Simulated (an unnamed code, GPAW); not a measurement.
# CdBr2 (model structure) sheet: optical absorption

A sheet has no bulk dielectric constant, so the results for CdBr2 (model structure) are given per area. The cell was made here by substitution or stacking, whether or not such a phase is known. The cell is first relaxed with the unnamed code.

Program: GPAW 26.7.0. Level of theory: DFT, revPBE, plane-wave PAW (GPAW data sets), scalar-relativistic, RPA, optical limit. Results are calculated unless marked as measured.

Report form: the programs' logs are mostly left out.

## (1) Set-up

The cell holds 3 atoms: 1 Cd and 2 Br. Its edges and angles: a = 3.998 Å, b = 3.998 Å, c = 30.090 Å, α = 90.0°, β = 90.0°, γ = 60.0°. All I replaced by Br in a single layer of CdI2. Vacuum lies along c. The height across the vacuum is the one that the program set for its solve, not the one typed.

## (2) Relaxation

The structure was built or cut out here, so it is relaxed before any spectrum is computed.

This step: DFT, revPBE, plane-wave PAW, default files, scalar-relativistic, relaxation (unnamed code).

File input.yaml:

```yaml
crystal:
  lattice:
    - [3.9982879413, 0.0, 0.0]
    - [1.9991439707, 3.4626189288, 0.0]
    - [0.0, 0.0, 19.42214369]
  atoms:
    - { symbol: Cd, position: [0.0, 0.0, 0.5] }
    - { symbol: Br, position: [0.6666666667, 0.6666666667, 0.41904076] }
    - { symbol: Br, position: [0.3333333333, 0.3333333333, 0.58095924] }
  periodic: [true, true, false]
kpoints:
  mp_grid: { grid: [7, 7, 1] }
scf:
  occupations: { method: fermi_dirac, width: 0.05 }
hamiltonian:
  xc: revpbe
output:
  forces: true
  stress: true
relax:
  f_tol: 0.02
  max_steps: 50
  cell: {}
```

Command:

```
dft run input.yaml --threads 1 --pin off --max-ram 4096MiB --backend cpu --events-out ev --progress --plain --runs-dir out
```

Run time: 19 s. Hardware: 1 thread of Arm Neoverse V2, shared host; peak memory 0.54 GiB.

With the open boundary the program solves in a cell lengthened to 30.1 Å along the normal; volumes below are of that cell.

Step by step:

```csv
step,energy less that of the first step (eV),largest force component (eV/Å),volume (Å³)
1,0.0000,0.2953,416.58
2,-0.0293,0.1864,427.57
3,-0.0442,0.0487,435.38
4,-0.0475,0.0062,443.15
5,-0.0475,0.0013,444.28
6*,-0.0483,0.0014,444.28
```

Relaxation steps marked * repeat the geometry before them on a plane-wave basis chosen anew for their cell, so energy and pressure can jump there.

The run keeps the 12 symmetry operations that it works with, so distortions that break them were not tested.

```csv
cell as run,before,after,change
a (Å),3.998,4.129,+3.3 %
b (Å),3.998,4.129,+3.3 %
```

Final coordinates:

```xyz
3
Lattice="4.1291 0.0000 0.0000 2.0645 3.5759 0.0000 0.0000 0.0000 30.0896" Properties=species:S:1:pos:R:3
Cd    0.0000    0.0000    9.7111
Br    4.1291    2.3839    8.1434
Br    2.0645    1.1920   11.2788
```

The relaxation ends with a largest force component of 0.0014 eV/Å.

## (3) Ground state

First the ground state: is it a metal or has it a gap?

This step: DFT, revPBE, plane-wave PAW (GPAW data sets), scalar-relativistic, ground state (GPAW 26.7.0).

The cell differs from the one that the last finished run ended in (c 30.090 → 19.422 Å).

File gs.py:

```python
from ase import Atoms
from ase.dft.bandgap import bandgap
from gpaw import GPAW, PW, FermiDirac

atoms = Atoms(['Cd', 'Br', 'Br'],
              cell=[[4.129091754792, 0.000000000000, 0.000000000000],
                    [2.064545877396, 3.575898354207, 0.000000000000],
                    [0.000000000000, 0.000000000000, 19.422143690000]],
              scaled_positions=[[0.000000000000, 0.000000000000, 0.500000000000],
                                [0.666666666667, 0.666666666667, 0.419282802300],
                                [0.333333333333, 0.333333333333, 0.580717197700]],
              pbc=[True, True, False])
atoms.calc = GPAW(mode=PW(450), xc='revPBE', kpts={'size': (6, 6, 1), 'gamma': True},
                  occupations=FermiDirac(0.05), maxiter=150, txt='gs.txt')
print('energy (eV)', atoms.get_potential_energy())
print('Fermi level (eV)', atoms.calc.get_fermi_level())
print('valence electrons', atoms.calc.get_number_of_electrons())
print('gap (eV)', bandgap(atoms.calc, output=None)[0])
print('direct gap (eV)', bandgap(atoms.calc, direct=True, output=None)[0])
atoms.calc.write('gs.gpw')
```

Command:

```
OMP_NUM_THREADS=1 python gs.py
```

Numbers from this step:

| Quantity | Value |
| --- | --- |
| energy | -6.088 eV |
| Fermi energy | -2.721 eV |
| gap on the k-mesh | 3.232 eV |
| direct gap on the mesh | 3.234 eV |
| electrons | 26 |

There is a gap, 3.23 eV on this mesh (points off the mesh can give less), so no carriers' term is needed.

## (4) Bands for the response

At the fixed density, many empty bands are solved on the mesh of the response, since the spectrum sums over them.

This step: DFT, revPBE, plane-wave PAW (GPAW data sets), scalar-relativistic, bands at fixed density (GPAW 26.7.0).

File nscf.py:

```python
from ase.dft.bandgap import bandgap
from gpaw import GPAW, FermiDirac

calc = GPAW('gs.gpw').fixed_density(kpts={'size': (18, 18, 1), 'gamma': True}, nbands=63, convergence={'bands': 57},
                                    occupations=FermiDirac(0.001), txt='nscf.txt')
print('gap (eV)', bandgap(calc, output=None)[0])
print('direct gap (eV)', bandgap(calc, direct=True, output=None)[0])
print('top band over the Fermi level (eV)', min(calc.get_eigenvalues(kpt=k)[56] for k in range(len(calc.get_ibz_k_points()))) - calc.get_fermi_level())
calc.write('full.gpw', mode='all')
```

Command:

```
OMP_NUM_THREADS=1 python nscf.py
```

Numbers from this step:

```
gap on the k-mesh : 3.229 eV
```

## (5) Dielectric function, RPA

Transitions between filled and empty bands, summed over the zone, give the optical response, so mesh, band count and broadening shape it.

The induced potential is part of this response.

This step: DFT, revPBE, plane-wave PAW (GPAW data sets), scalar-relativistic, RPA, optical limit (GPAW 26.7.0).

File df.py:

```python
from gpaw.response.df import DielectricFunction

df = DielectricFunction('full.gpw', frequencies={'type': 'nonlinear', 'domega0': 0.03, 'omega2': 8},
                        ecut=50,
                        eta=0.05,
                        nbands=57,
                        truncation='2D',
                        txt='df.txt')
for direction in ['x', 'z']:
    df.get_polarizability(xc='RPA', direction=direction, filename=f'df_{direction}.csv')
```

Command:

```
OMP_NUM_THREADS=1 python df.py
```

Numbers from this step:

- static polarisability along x: 1.421 Å

The absorbance of the free sheet, E ∥ x has structure finer than the step of the table below, so its rows give means over 0.5 eV, whole bins alone (the curve runs from 0 to 17.8 eV). Peaks (eV: height): 5.03: 9.83, 5.32: 7.90, 5.61: 7.85, 6.44: 16.2, 6.82: 9.80, 8.89: 10.0, 10.31: 8.64.

Sum at mesh points, not converged in k; values under the direct gap are tails of Lorentzian lines. Table of absorbance of the free sheet, E ∥ x by photon energy; means over each step:

photon energy (eV), absorbance of the free sheet, E ∥ x (%) and a bar:
```
      0.5        0.0 
      1.0        0.0 
      1.5        0.0 
      2.0        0.0 
      2.5        0.0 
      3.0        0.1 
      3.5        1.2 ###
      4.0        2.8 #######
      4.5        3.1 ########
      5.0        7.1 ###################
      5.5        6.3 ################
      6.0        7.6 ####################
      6.5       11.5 ##############################
      7.0        6.4 #################
      7.5        5.2 ##############
      8.0        6.4 #################
      8.5        7.0 ##################
      9.0        8.4 ######################
      9.5        6.2 ################
     10.0        7.3 ###################
     10.5        7.2 ###################
     11.0        5.5 ##############
     11.5        5.4 ##############
     12.0        5.8 ###############
     12.5        4.3 ###########
     13.0        4.8 ############
     13.5        4.8 ############
     14.0        4.3 ###########
     14.5        4.3 ###########
     15.0        5.0 #############
     15.5        5.0 #############
     16.0        3.5 #########
     16.5        2.9 ########
     17.0        2.4 ######
     17.5        2.9 ########
```

The Im polarisability per area has structure finer than the step of the table below, so its rows give means over 0.5 eV, whole bins alone (the curve runs from 0 to 17.8 eV). Peaks (eV: height): E ∥ x 3.98: 1.72, 5.03: 3.42, 5.32: 2.54, 5.61: 2.39, 6.44: 4.76, 6.82: 2.51, 8.89: 1.97; E ∥ z 10.52: 0.240, 12.50: 0.629, 13.60: 0.477, 17.17: 0.739.

Sum at mesh points, not converged in k; values under the direct gap are tails of Lorentzian lines. Im polarisability per area against photon energy; means over each step:

```csv
photon energy (eV),E ∥ x (Å),E ∥ z (Å)
0.5,0.00192,9.6e-5
1.0,0.00409,2.0e-4
1.5,0.00687,3.1e-4
2.0,0.0110,4.4e-4
2.5,0.0186,6.2e-4
3.0,0.0430,9.4e-4
3.5,0.526,0.00317
4.0,1.15,0.0178
4.5,1.13,0.0365
5.0,2.43,0.0254
5.5,1.93,0.0375
6.0,2.16,0.0153
6.5,3.21,0.0330
7.0,1.56,0.0824
7.5,1.15,0.119
8.0,1.34,0.116
8.5,1.40,0.137
9.0,1.62,0.132
9.5,1.08,0.158
10.0,1.24,0.170
10.5,1.17,0.197
11.0,0.833,0.185
11.5,0.786,0.138
12.0,0.812,0.203
12.5,0.571,0.494
13.0,0.607,0.390
13.5,0.583,0.443
14.0,0.509,0.442
14.5,0.489,0.377
15.0,0.556,0.297
15.5,0.540,0.328
16.0,0.357,0.458
16.5,0.286,0.570
17.0,0.227,0.663
17.5,0.266,0.610
```

## (6) Outcome

```json
{"static polarisability along x": "1.42 Å"}
```

What this shows: At this level (revPBE, RPA) the CdBr2 sheet has a static in-plane polarisability of 1.42 Å and absorbs 0.0 % of green light at normal incidence. On the mesh the gap is 3.23 eV and the least direct gap 3.23 eV. Excitons and phonon-assisted transitions are missing; revPBE gaps are as a rule too small, which pulls the onset down and the polarisability up. The curves end at 18 eV, about where the summed bands run out. GPAW gives the polarisability directly, with the Coulomb interaction cut off across the sheet. In this version of GPAW the matrix elements of the optical limit are incomplete, which can lower ε − 1 by up to a tenth where first-row anions or d states rule, and shift it by more in d metals. The sum runs over mesh points 0.10 Å⁻¹ apart with no interpolation, so peaks are partly noise of the mesh and static values carry its error.

[Machine, clock and banner lines and Python warnings are left out of the logs.]

[Logs are printed without paths, hosts, clocks, repeated set-up lines and the standing remarks that a program may print on its own settings, such as how far it seeks lower states.]

[Hosts, paths, dates, database ids (printed as entryN), source tags and the programs' standing remarks are cut or masked in the printed files.]
